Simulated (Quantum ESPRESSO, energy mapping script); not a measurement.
# LiVS2: J from the energies of magnetic orders

Wanted: the magnetic order of LiVS2, its couplings and an estimate of its ordering temperature, by PBE+U (3.52 eV), QE, GBRV.

Program: Quantum ESPRESSO 7.5. Level of theory: PBE with U = 3.52 eV on V d, ortho-atomic projectors; plane waves, U on orthogonalised atomic orbitals unless named otherwise, collinear spin, no spin–orbit coupling. Results are calculated unless marked as measured.

Report form: the programs' logs are mostly left out.

## Step 1: The structure

It takes space group P-3m1 (No. 164, trigonal). The conventional cell has a = 3.380 Å, b = 3.380 Å, c = 6.138 Å, α = 90.00°, β = 90.00°, γ = 120.00°. Nearest to Li lie 6 S at 2.54 Å. V has 6 S at 2.43 Å nearest. S has 3 V at 2.43 Å and 3 Li at 2.54 Å nearest. Farther neighbours and most contacts between anions are not listed.

Structure file:

```cif
data_structure
_symmetry_space_group_name_H-M 'P-3m1'
_symmetry_Int_Tables_number 164
_cell_length_a 3.3803
_cell_length_b 3.3803
_cell_length_c 6.1381
_cell_angle_alpha 90.000
_cell_angle_beta 90.000
_cell_angle_gamma 120.000
_cell_volume 60.74
loop_
_atom_site_label
_atom_site_type_symbol
_atom_site_symmetry_multiplicity
_atom_site_Wyckoff_symbol
_atom_site_fract_x
_atom_site_fract_y
_atom_site_fract_z
_atom_site_occupancy
Li1 Li 1 b 0.00000 0.00000 0.50000 1
V1 V 1 a 0.00000 0.00000 0.00000 1
S1 S 2 d 0.33333 0.66667 0.23500 1
```

A Hubbard U penalises fractional filling of the shell. It raises the cost of virtual hops to the neighbours, so couplings that rest on such hops usually weaken. These runs use Quantum ESPRESSO.

## Step 2: Probe run

One run in the crystal's own cell, under PBE with U = 2.56 eV on V d, ortho-atomic projectors, Quantum ESPRESSO with GBRV potentials, shows which elements keep a moment. Transition or f elements with 0.3 μB or more enter the spin model; moments induced on other atoms do not.

File pw.in:

```
&control
  calculation = 'scf'
  prefix = 'pw'
  outdir = './tmp/'
  pseudo_dir = './pseudo/'
  verbosity = 'low'
/
&system
  ibrav = 0
  nat = 4
  ntyp = 3
  ecutwfc = 45
  ecutrho = 360
  nbnd = 23
  occupations = 'smearing'
  smearing = 'fd'
  degauss = 0.00367493
  nspin = 2
  starting_magnetization(1) = 0.1538
/
&electrons
  conv_thr = 1.0e-08
  electron_maxstep = 120
  mixing_beta = 0.3
  mixing_mode = 'plain'
/
ATOMIC_SPECIES
  V 50.9415 V.upf
  Li 6.9400 Li.upf
  S 32.0600 S.upf
CELL_PARAMETERS angstrom
  3.38030000 0.00000000 0.00000000
  -1.69015000 2.92742567 0.00000000
  0.00000000 0.00000000 6.13810000
ATOMIC_POSITIONS crystal
  V 0.00000000 0.00000000 0.00000000
  Li 0.00000000 0.00000000 0.50000000
  S 0.33333333 0.66666667 0.23500000
  S 0.66666667 0.33333333 0.76500000
K_POINTS automatic
  7 7 4 0 0 0
HUBBARD {ortho-atomic}
U V-3d 2.56
```

Command:

```sh
> OMP_NUM_THREADS=1 mpirun -n 2 pw.x -nk 2 -in pw.in > pw.out
```

The job ended after 3.2 min (2 MPI ranks of Arm Neoverse V1, shared host; peak memory 0.38 GiB).

The run was stopped unfinished when the time set aside for it ran out, so what it printed is not taken as a result.

## Step 3: Parallel start in cell A (8 atoms)

Each cell gets its own parallel run on the same mesh, so that most of the mesh error cancels in the differences.

The potential files are GBRV's for PBE; pw.x takes the functional from them. The tables below number the atoms in the order of the source structure, while pw.in lists the atoms with a U first.

File pw.in:

```
&control
  calculation = 'scf'
  prefix = 'pw'
  outdir = './tmp/'
  pseudo_dir = './pseudo/'
  verbosity = 'low'
/
&system
  ibrav = 0
  nat = 8
  ntyp = 3
  ecutwfc = 45
  ecutrho = 360
  nbnd = 42
  occupations = 'smearing'
  smearing = 'fd'
  degauss = 0.00367493
  nspin = 2
  starting_magnetization(1) = 0.1538
/
&electrons
  conv_thr = 2.0e-08
  electron_maxstep = 120
  mixing_beta = 0.3
  mixing_mode = 'plain'
/
ATOMIC_SPECIES
  V 50.9415 V.upf
  Li 6.9400 Li.upf
  S 32.0600 S.upf
CELL_PARAMETERS angstrom
  3.38030000 0.00000000 0.00000000
  0.00000000 5.85485134 0.00000000
  0.00000000 0.00000000 6.13810000
ATOMIC_POSITIONS crystal
  V 0.00000000 0.00000000 0.00000000
  V 0.50000000 0.50000000 0.00000000
  Li 0.00000000 0.00000000 0.50000000
  Li 0.50000000 0.50000000 0.50000000
  S 0.00000000 0.33333333 0.23500000
  S 0.50000000 0.83333333 0.23500000
  S 0.50000000 0.16666667 0.76500000
  S 0.00000000 0.66666667 0.76500000
K_POINTS automatic
  6 4 4 0 0 0
HUBBARD {ortho-atomic}
U V-3d 3.52
```

It took 5.5 min on 2 MPI ranks; peak memory 0.76 GiB.

The run was stopped unfinished when the time set aside for it ran out, so what it printed is not taken as a result.

## Step 4: Parallel start in cell B (12 atoms)

A new cell needs its own zero of energy.

File pw.in:

```
&control
  calculation = 'scf'
  prefix = 'pw'
  outdir = './tmp/'
  pseudo_dir = './pseudo/'
  verbosity = 'low'
/
&system
  ibrav = 0
  nat = 12
  ntyp = 3
  ecutwfc = 45
  ecutrho = 360
  nbnd = 62
  occupations = 'smearing'
  smearing = 'fd'
  degauss = 0.00367493
  nspin = 2
  starting_magnetization(1) = 0.1538
/
&electrons
  conv_thr = 3.0e-08
  electron_maxstep = 120
  mixing_beta = 0.3
  mixing_mode = 'plain'
/
ATOMIC_SPECIES
  V 50.9415 V.upf
  Li 6.9400 Li.upf
  S 32.0600 S.upf
CELL_PARAMETERS angstrom
  0.00000000 5.85485134 0.00000000
  5.07045000 -2.92742567 0.00000000
  0.00000000 0.00000000 -6.13810000
ATOMIC_POSITIONS crystal
  V 0.00000000 0.00000000 0.00000000
  V 0.33333333 0.66666667 0.00000000
  V 0.66666667 0.33333333 0.00000000
  Li 0.00000000 0.00000000 0.50000000
  Li 0.33333333 0.66666667 0.50000000
  Li 0.66666667 0.33333333 0.50000000
  S 0.33333333 0.00000000 0.76500000
  S 0.66666667 0.66666667 0.76500000
  S 0.00000000 0.33333333 0.76500000
  S 0.33333333 0.33333333 0.23500000
  S 0.66666667 0.00000000 0.23500000
  S 0.00000000 0.66666667 0.23500000
K_POINTS automatic
  4 4 4 0 0 0
HUBBARD {ortho-atomic}
U V-3d 3.52
```

The job ended after 5.5 min (2 MPI ranks; peak memory 0.93 GiB).

The run was stopped unfinished when the time set aside for it ran out, so what it printed is not taken as a result.

## Step 5: Run 3 (parallel; cell C, 8 atoms)

File pw.in:

```
&control
  calculation = 'scf'
  prefix = 'pw'
  outdir = './tmp/'
  pseudo_dir = './pseudo/'
  verbosity = 'low'
/
&system
  ibrav = 0
  nat = 8
  ntyp = 3
  ecutwfc = 45
  ecutrho = 360
  nbnd = 42
  occupations = 'smearing'
  smearing = 'fd'
  degauss = 0.00367493
  nspin = 2
  starting_magnetization(1) = 0.1538
/
&electrons
  conv_thr = 2.0e-08
  electron_maxstep = 120
  mixing_beta = 0.3
  mixing_mode = 'plain'
/
ATOMIC_SPECIES
  V 50.9415 V.upf
  Li 6.9400 Li.upf
  S 32.0600 S.upf
CELL_PARAMETERS angstrom
  -3.38030000 0.00000000 0.00000000
  0.00000000 5.85485134 0.00000000
  1.69015000 -2.92742567 -6.13810000
ATOMIC_POSITIONS crystal
  V 0.00000000 0.00000000 0.00000000
  V 0.50000000 0.50000000 0.00000000
  Li 0.75000000 0.75000000 0.50000000
  Li 0.25000000 0.25000000 0.50000000
  S 0.88250000 0.21583333 0.76500000
  S 0.38250000 0.71583333 0.76500000
  S 0.11750000 0.78416667 0.23500000
  S 0.61750000 0.28416667 0.23500000
K_POINTS automatic
  7 4 7 0 0 0
HUBBARD {ortho-atomic}
U V-3d 3.52
```

Run time: 5.5 min. Hardware: 2 MPI ranks; peak memory 1.2 GiB.

The run was stopped unfinished when the time set aside for it ran out, so what it printed is not taken as a result.

## Step 6: Parallel start in cell D (8 atoms)

The parallel order again, as the reference for this cell.

File pw.in:

```
&control
  calculation = 'scf'
  prefix = 'pw'
  outdir = './tmp/'
  pseudo_dir = './pseudo/'
  verbosity = 'low'
/
&system
  ibrav = 0
  nat = 8
  ntyp = 3
  ecutwfc = 45
  ecutrho = 360
  nbnd = 42
  occupations = 'smearing'
  smearing = 'fd'
  degauss = 0.00367493
  nspin = 2
  starting_magnetization(1) = 0.1538
/
&electrons
  conv_thr = 2.0e-08
  electron_maxstep = 120
  mixing_beta = 0.3
  mixing_mode = 'plain'
/
ATOMIC_SPECIES
  V 50.9415 V.upf
  Li 6.9400 Li.upf
  S 32.0600 S.upf
CELL_PARAMETERS angstrom
  3.38030000 0.00000000 0.00000000
  -1.69015000 2.92742567 0.00000000
  0.00000000 0.00000000 12.27620000
ATOMIC_POSITIONS crystal
  V 0.00000000 0.00000000 0.00000000
  V 0.00000000 0.00000000 0.50000000
  Li 0.00000000 0.00000000 0.25000000
  Li 0.00000000 0.00000000 0.75000000
  S 0.33333333 0.66666667 0.11750000
  S 0.33333333 0.66666667 0.61750000
  S 0.66666667 0.33333333 0.38250000
  S 0.66666667 0.33333333 0.88250000
K_POINTS automatic
  7 7 2 0 0 0
HUBBARD {ortho-atomic}
U V-3d 3.52
```

Run time: 5.4 min. Hardware: 2 MPI ranks; peak memory 0.61 GiB.

The run was stopped unfinished when the time set aside for it ran out, so what it printed is not taken as a result.

## Step 7: The fit

Each energy difference is a sum of couplings weighted by the pairs that the order reverses. A few near shells are fitted to the differences by least squares. Energies are those extrapolated to zero occupation width, not the free energies F.

No pair of orders in one cell converged with its signs kept, so no coupling can be fitted.

## Step 8: Outcome

```
couplings : not obtained
```

**Reading.** The runs did not converge or finish, so there are no energies to compare.

[Logs and program files are shortened in this print: banners, set-up blocks, solver, clock and traceback lines can be left out without a mark of their own.]

[Logs are printed without paths, hosts, clocks, repeated set-up lines and the standing remarks that a program may print on its own settings, such as how far it seeks lower states.]

[Hosts, paths, dates, database ids (printed as entryN), source tags and the programs' standing remarks are cut or masked in the printed files.]

[Where a cell is said to come from a database of computed structures, the database is the Materials Project.]
